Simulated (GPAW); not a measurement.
**A GW chain in GPAW: TiO2 (I4_1/amd)**

How does a plane-wave GW calculation on TiO2 (I4_1/amd) run from the first input to the gap?

Method: LDA and many-body steps on it, plane waves, in GPAW 26.7.0.

**Experimental background.**

- Gap 3.19 eV: indirect optical gap from Tauc plot; UV-vis diffuse reflectance, Kubelka-Munk and Tauc analysis; powder (commercial anatase powder, 97.5 wt% anatase with 2.5 wt% rutile, before torsion processing) (“Impact of high-pressure columbite phase of titanium dioxide (TiO2) on catalytic photoconversion of plastic waste and Simultaneous hydrogen (H2) production”, 2024, arxiv:2412.00500).

- Gap 3.4 ± 0.1 eV: optical gap from Tauc plot; same value reported for all heat treatments; UV-Vis transmittance and reflectance, Tauc plot; film (30 nm polycrystalline film on fused silica, ALD at 150 C, crystallised by air anneal at 300-500 C) (“Optimization of Photogenerated Charge Carrier Lifetimes in ALD Grown TiO2 for Photonic Applications”, 2020, pmc:7466613).

- Gap 3.18 ± 0.03 eV: direct optical gap from Kubelka-Munk plot; UV-Vis diffuse reflectance; 300 K; powder (“Effect of Ethylene Glycol: Citric Acid Molar Ratio and pH on the Morphology, Vibrational, Optical and Electronic Properties of TiO2 and CuO Powders Synthesized by Pechini Method”, 2022, pmc:9369947).

- Gap 3.98 eV: direct quasiparticle gap around Gamma; experiment quoted from earlier work; bulk crystal (anatase, value from earlier experiment) (quoted in “Giant exciton Mott density in anatase TiO2”, 2020, arxiv:2007.10051).

- Gap 3.17 eV: gap from valence band edge and flat band potential; valence-band XPS and Mott-Schottky plots; film (“Enhancement of Titania Photoanode Performance by Sandwiching Copper between Two Titania Layers”, 2020, pmc:7579609).

This is a selection; 13 further reports are not listed.

Most raw output is cut from this account.

**1. Starting point**

The structure is tetragonal, space group I4_1/amd (No. 141). Conventional cell: a = 3.784 Å, b = 3.784 Å, c = 9.515 Å, α = 90.00°, β = 90.00°, γ = 90.00°. Nearest to Ti lie 6 O at 1.93 to 1.98 Å. O has 3 Ti at 1.93 to 1.98 Å nearest. Farther neighbours and most contacts between anions are not listed.

The cell and positions come from the Crystallography Open Database and are kept as given unless a step says otherwise.

**2. Ground state**

This step: GPAW 26.7.0; DFT, LDA, plane waves, PAW.

The ground-state density comes first.

run.py

```python
import json
import numpy as np
from gpaw.mpi import world
from ase import Atoms
from gpaw import GPAW, PW, FermiDirac

atoms = Atoms(['Ti', 'Ti', 'O', 'O', 'O', 'O'],
    cell=[[-1.8921000000, 1.8921000000, 4.7573000000],
      [1.8921000000, -1.8921000000, 4.7573000000],
      [1.8921000000, 1.8921000000, -4.7573000000]],
    scaled_positions=[[0.0000000000, 0.0000000000, 0.0000000000],
      [0.7500000000, 0.2500000000, 0.5000000000],
      [0.2081000000, 0.2081000000, 0.0000000000],
      [0.9581000000, 0.4581000000, 0.5000000000],
      [0.5419000000, 0.0419000000, 0.5000000000],
      [0.7919000000, 0.7919000000, 0.0000000000]],
    pbc=(True, True, True))
calc = GPAW(mode=PW(600),
    xc='LDA',
    kpts={'size': (8, 8, 8), 'gamma': True},
    occupations=FermiDirac(0.001),
    nbands=-9,
    convergence={'density': 1e-6, 'bands': -3},
    maxiter=100,
    txt='gs.txt')
atoms.calc = calc
res = {'energy': atoms.get_potential_energy()}
kpts = calc.get_ibz_k_points()
res['kpts'] = kpts
res['eigenvalues'] = [calc.get_eigenvalues(kpt=k) for k in range(len(kpts))]
res['n_electrons'] = calc.get_number_of_electrons()
calc.write('gs.gpw')

if world.rank == 0:
    with open('result.json', 'w') as f:
        json.dump(res, f, default=lambda x: x.tolist())
```

The run is started by

```sh
$ mpirun -n 4 gpaw python run.py
```

Run time: 29 s. Hardware: 4 MPI ranks of Arm Neoverse V2, shared host; peak memory 1 GiB.

Numbers from this step:

```yaml
total_energy: -57.2272 eV
gap: 2.066 eV
k_of_the_valence_top: 0.375, -0.375, 0
k_of_the_conduction_bottom: 0, 0, 0
least_direct_gap: 2.376 eV
```

The gap is indirect, with the least direct gap 0.31 eV higher.

**3. Bands along the symmetry lines**

The cheap functional maps the bands first; the places of the edges decide which points the dearer methods must see.

run.py

```python
import json
import numpy as np
from gpaw.mpi import world
from gpaw import GPAW

path = [[0.000000, 0.000000, 0.000000],
    [0.000000, 0.000000, 0.062500],
    [0.000000, 0.000000, 0.125000],
    [0.000000, 0.000000, 0.187500],
    [0.000000, 0.000000, 0.250000],
    [0.000000, 0.000000, 0.312500],
    [0.000000, 0.000000, 0.375000],
    [0.000000, 0.000000, 0.437500],
    [0.000000, 0.000000, 0.500000],
    [0.031250, 0.031250, 0.468750],
    [0.062500, 0.062500, 0.437500],
    [0.093750, 0.093750, 0.406250],
    [0.125000, 0.125000, 0.375000],
    [0.156250, 0.156250, 0.343750],
    [0.187500, 0.187500, 0.312500],
    [0.218750, 0.218750, 0.281250],
    [0.250000, 0.250000, 0.250000],
    [0.218750, 0.281250, 0.218750],
    [0.187500, 0.312500, 0.187500],
    [0.156250, 0.343750, 0.156250],
    [0.125000, 0.375000, 0.125000],
    [0.093750, 0.406250, 0.093750],
    [0.062500, 0.437500, 0.062500],
    [0.031250, 0.468750, 0.031250],
    [0.000000, 0.500000, 0.000000],
    [0.000000, 0.437500, 0.000000],
    [0.000000, 0.375000, 0.000000],
    [0.000000, 0.312500, 0.000000],
    [0.000000, 0.250000, 0.000000],
    [0.000000, 0.187500, 0.000000],
    [0.000000, 0.125000, 0.000000],
    [0.000000, 0.062500, 0.000000],
    [0.000000, 0.000000, 0.000000],
    [0.062500, 0.062500, -0.062500],
    [0.125000, 0.125000, -0.125000],
    [0.187500, 0.187500, -0.187500],
    [0.250000, 0.250000, -0.250000],
    [0.312500, 0.312500, -0.312500],
    [0.375000, 0.375000, -0.375000],
    [0.437500, 0.437500, -0.437500],
    [0.500000, 0.500000, -0.500000],
    [0.473693, 0.526307, -0.473693],
    [0.447387, 0.552613, -0.447387],
    [0.421080, 0.578920, -0.421080],
    [0.394773, 0.605227, -0.394773],
    [0.368467, 0.631533, -0.368467],
    [0.342160, 0.657840, -0.342160],
    [0.315853, 0.684147, -0.315853],
    [0.289546, 0.710454, -0.289546],
    [-0.289546, 0.289546, 0.289546],
    [-0.253353, 0.253353, 0.253353],
    [-0.217160, 0.217160, 0.217160],
    [-0.180967, 0.180967, 0.180967],
    [-0.144773, 0.144773, 0.144773],
    [-0.108580, 0.108580, 0.108580],
    [-0.072387, 0.072387, 0.072387],
    [-0.036193, 0.036193, 0.036193],
    [0.000000, 0.000000, 0.000000],
    [0.000000, 0.000000, 0.500000],
    [-0.009887, 0.009887, 0.500000],
    [-0.019773, 0.019773, 0.500000],
    [-0.029660, 0.029660, 0.500000],
    [-0.039546, 0.039546, 0.500000],
    [-0.049433, 0.049433, 0.500000],
    [-0.059320, 0.059320, 0.500000],
    [-0.069206, 0.069206, 0.500000],
    [-0.079093, 0.079093, 0.500000],
    [0.500000, 0.500000, -0.079093],
    [0.500000, 0.500000, -0.131706],
    [0.500000, 0.500000, -0.184320],
    [0.500000, 0.500000, -0.236933],
    [0.500000, 0.500000, -0.289546],
    [0.500000, 0.500000, -0.342160],
    [0.500000, 0.500000, -0.394773],
    [0.500000, 0.500000, -0.447387],
    [0.500000, 0.500000, -0.500000]]
calc = GPAW('gs.gpw').fixed_density(kpts=path,
    symmetry='off',
    nbands=34,
    convergence={'bands': 30},
    txt='bands.txt')
res = {}
kpts = calc.get_ibz_k_points()
res['kpts'] = kpts
res['eigenvalues'] = [calc.get_eigenvalues(kpt=k) for k in range(len(kpts))]
res['n_electrons'] = calc.get_number_of_electrons()

if world.rank == 0:
    with open('result.json', 'w') as f:
        json.dump(res, f, default=lambda x: x.tolist())
```

The run is started by

```sh
$ mpirun -n 4 gpaw python run.py
```

The job ended after 23 s (4 MPI ranks; peak memory 1.1 GiB; 93 s of CPU time).

This step gave:

```yaml
gap: 2.020 eV
k_of_the_valence_top: 0, 0, 0.4375
k_of_the_conduction_bottom: 0, 0, 0
least_direct_gap: 2.376 eV
```

The gap is 2.020 eV, −0.047 eV from the run before at this level.

Electronic bands along the path, in eV, zero at the top of the highest filled band:

| point | band 21 | band 22 | band 23 | band 24 | band 25 | band 26 | band 27 | band 28 |
| --- | --- | --- | --- | --- | --- | --- | --- | --- |
| Γ | -0.78 | -0.78 | -0.49 | -0.49 | 2.02 | 2.79 | 3.94 | 3.94 |
| halfway | -1.86 | -0.99 | -0.62 | -0.26 | 2.92 | 3.09 | 3.46 | 3.70 |
| X | -2.11 | -2.11 | -0.05 | -0.05 | 3.30 | 3.30 | 3.80 | 3.80 |
| halfway | -1.84 | -1.84 | -0.15 | -0.15 | 3.38 | 3.38 | 3.73 | 3.73 |
| P | -1.63 | -1.63 | -0.26 | -0.26 | 3.54 | 3.54 | 3.57 | 3.57 |
| halfway | -1.92 | -0.99 | -0.61 | -0.37 | 3.10 | 3.23 | 3.64 | 3.66 |
| N | -2.01 | -0.99 | -0.85 | -0.65 | 3.18 | 3.50 | 3.53 | 3.63 |
| halfway | -1.40 | -0.82 | -0.79 | -0.53 | 2.90 | 3.18 | 3.29 | 3.57 |
| Γ | -0.78 | -0.78 | -0.49 | -0.49 | 2.02 | 2.79 | 3.94 | 3.94 |
| halfway | -1.09 | -1.09 | -0.25 | -0.25 | 2.13 | 2.67 | 3.78 | 3.78 |
| M | -1.28 | -1.28 | -0.14 | -0.14 | 2.39 | 2.39 | 3.73 | 3.73 |
| halfway | -1.34 | -0.73 | -0.63 | -0.58 | 2.66 | 3.15 | 3.37 | 3.50 |
| S | -1.22 | -0.95 | -0.94 | -0.83 | 3.15 | 3.43 | 3.54 | 3.60 |
| jump to S0 | -1.22 | -0.95 | -0.94 | -0.83 | 3.15 | 3.43 | 3.54 | 3.60 |
| halfway | -1.54 | -0.95 | -0.84 | -0.58 | 3.06 | 3.27 | 3.30 | 3.59 |
| Γ | -0.78 | -0.78 | -0.49 | -0.49 | 2.02 | 2.79 | 3.94 | 3.94 |
| jump to X | -2.11 | -2.11 | -0.05 | -0.05 | 3.30 | 3.30 | 3.80 | 3.80 |
| halfway | -2.07 | -2.07 | -0.06 | -0.06 | 3.29 | 3.29 | 3.78 | 3.78 |
| R | -1.95 | -1.95 | -0.09 | -0.09 | 3.27 | 3.27 | 3.74 | 3.74 |
| jump to G | -1.95 | -1.95 | -0.09 | -0.09 | 3.27 | 3.27 | 3.74 | 3.74 |
| halfway | -1.12 | -1.12 | -0.55 | -0.55 | 2.99 | 2.99 | 3.51 | 3.51 |
| M | -1.28 | -1.28 | -0.14 | -0.14 | 2.39 | 2.39 | 3.73 | 3.73 |

**4. Empty states on the mesh, 6×6×6 mesh, 100 bands**

The sums over transitions need many empty states on a uniform mesh; this step solves for them.

run.py

```python
import json
import numpy as np
from gpaw.mpi import world
from gpaw import GPAW

calc = GPAW('gs.gpw').fixed_density(kpts={'size': (6, 6, 6), 'gamma': True},
    nbands=116,
    convergence={'bands': 100},
    txt='nscf.txt')
calc.write('full.gpw', mode='all')
res = {}
kpts = calc.get_ibz_k_points()
res['kpts'] = kpts
res['eigenvalues'] = [calc.get_eigenvalues(kpt=k) for k in range(len(kpts))]
res['n_electrons'] = calc.get_number_of_electrons()

if world.rank == 0:
    with open('result.json', 'w') as f:
        json.dump(res, f, default=lambda x: x.tolist())
```

The run is started by

```sh
$ mpirun -n 4 gpaw python run.py
```

It took 52 s on 4 MPI ranks; peak memory 1.1 GiB.

Numbers from this step:

* gap: 2.069 eV
* k of the valence top: 0.5, 0.5, 0
* k of the conduction bottom: 0, 0, 0
* least direct gap: 2.388 eV
* k points computed: 30
* lowest point of the top converged band, above the valence top: 53.1680 eV

On this mesh the gap is 2.069 eV.

**5. Screening and self-energy, 6×6×6 mesh, 90 bands, screening to 70 eV**

Now the one-shot GW correction: screening in the RPA, then the self-energy of the levels asked for.

This step: G0W0 on LDA, plane waves, PAW.

run.py

```python
import json
import numpy as np
from gpaw.mpi import world
from gpaw.response.g0w0 import G0W0

gw = G0W0('full.gpw',
    filename='gw',
    kpts=[0, 14, 26],
    bands=(22, 26),
    ecut=70,
    nbands=90,
    integrate_gamma='WS',
    ppa=True)
gw.calculate()
res = {mode: {k: v for k, v in r.items() if k != 'sigma_eskwn'}
       for mode, r in gw.all_results.items()}

if world.rank == 0:
    with open('result.json', 'w') as f:
        json.dump(res, f, default=lambda x: x.tolist())
```

The run is started by

```sh
$ mpirun -n 4 gpaw python run.py
```

It took 7.9 min on 4 MPI ranks; peak memory 4.1 GiB.

Numbers from this step:

```yaml
g0w0_gap_on_the_points_computed: 3.993 eV
least_direct_g0w0_gap_on_the_computed_points: 4.324 eV
z_at_the_valence_top: 0.7579
z_at_the_conduction_bottom: 0.7771
starting_gap_on_the_mesh: 2.069 eV
k_of_the_valence_top: 0.5, 0.5, 0
k_of_the_conduction_bottom: 0, 0, 0
```

The gap on the mesh goes from 2.07 eV to 3.99 eV, a correction of +1.92 eV.

Limits: finite bands, cutoff and mesh. v1 is the top filled band, c1 the lowest empty one. Levels before and after the correction, in eV, zero at the valence-band top of each column:

|  | conduction bottom | valence top |
| --- | --- | --- |
| Kohn-Sham | 2.07 | 0.00 |
| G0W0 | 3.99 | 0.00 |

|  | level | energy (eV) |
| --- | --- | --- |
| Kohn-Sham | Γ v2-v1 | -0.445 |
| Kohn-Sham | Γ c1 | 2.069 |
| Kohn-Sham | Γ c2 | 2.841 |
| Kohn-Sham | (0.5 0.5 0) v2-v1 | 0.000 |
| Kohn-Sham | (0.5 0.5 0) c1-c2 | 3.349 |
| G0W0 | Γ v2-v1 | -0.517 |
| G0W0 | Γ c1 | 3.993 |
| G0W0 | Γ c2 | 4.948 |
| G0W0 | (0.5 0.5 0) v2-v1 | 0.000 |
| G0W0 | (0.5 0.5 0) c1-c2 | 5.481 |

**6. Where the time went**

Times are wall times on 4 MPI ranks of Arm Neoverse V2, shared host, good to a factor of about two.

| step | time | share | memory (GiB) |
| --- | --- | --- | --- |
| ground state | 29 s | 5 % | 1 |
| bands along the symmetry lines | 23 s | 4 % | 1.1 |
| empty states on the mesh | 52 s | 9 % | 1.1 |
| screening and self-energy | 7.9 min | 82 % | 4.1 |

**7. Outcome**

```yaml
lda_gap: 2.02 eV, indirect
g0w0_gap_on_the_mesh: 3.99 eV
g0w0_gap_over_the_zone_rigid_shift: 3.94 eV
gw_settings: 6×6×6 mesh, 90 bands, screening to 70 eV, Godby-Needs plasmon pole
known_limits: not at the basis limit
```

What this shows: G0W0 moves the gap on the mesh from 2.07 eV to 3.99 eV (+1.92 eV), with Z of 0.76 and 0.78 at the edges. The mesh misses the band edges by 0.05 eV in all; a rigid shift gives 3.94 eV for the zone. Only 3 of the mesh's irreducible points were corrected, so a valley elsewhere could overtake. The dearest step here is «screening and self-energy». Against experiment, by G0W0@LDA: the gap of 3.94 eV lies +0.75 eV from the measured 3.19 eV (indirect, 2024); the gap of 3.94 eV lies +0.54 eV from the measured 3.4 ± 0.1 eV (optical, 2020); the direct gap of 4.32 eV lies +1.14 eV from the measured 3.18 ± 0.03 eV (direct, 300 K, 2022); the direct gap of 4.32 eV lies +0.34 eV from the measured 3.98 eV (electronic, quoted 2020); the gap of 3.94 eV lies +0.77 eV from the measured 3.17 eV (kind not stated, 2020). An exciton line or allowed optical edge lies below the quasiparticle gap by the binding energy; a forbidden edge can push the onset above it. The calculation has static nuclei and no excitons; a measured gap holds zero-point and thermal motion, which mostly lowers it. A miss this large is more than these effects usually give: tightly bound excitons can cover part of it, absorption edges can read low, one-shot GW can overshoot, and the runs shown don't tell these apart. Bands and cutoff are finite, so the gap is not at the basis limit. The miss can reach some tenths of an eV and take either sign; the mesh is an error of its own. These stock PAW sets were not made for GW. In the G0W0 run levels were corrected at 3 k points alone, so a gap called «on the mesh» is the least over those, and an edge elsewhere would be missed.

[Paths, hosts, dates, memory and timing lines, banners, echoed tables and standing remarks are left out of the program output.]

[Logs are printed without paths, hosts, clocks, repeated set-up lines and the standing remarks that a program may print on its own settings, such as how far it seeks lower states.]

[Runs of the session that timed out or met a known fault of the program may be left out.]

[Hosts, paths, dates, database ids (printed as entryN), source tags and the programs' standing remarks are cut or masked in the printed files.]
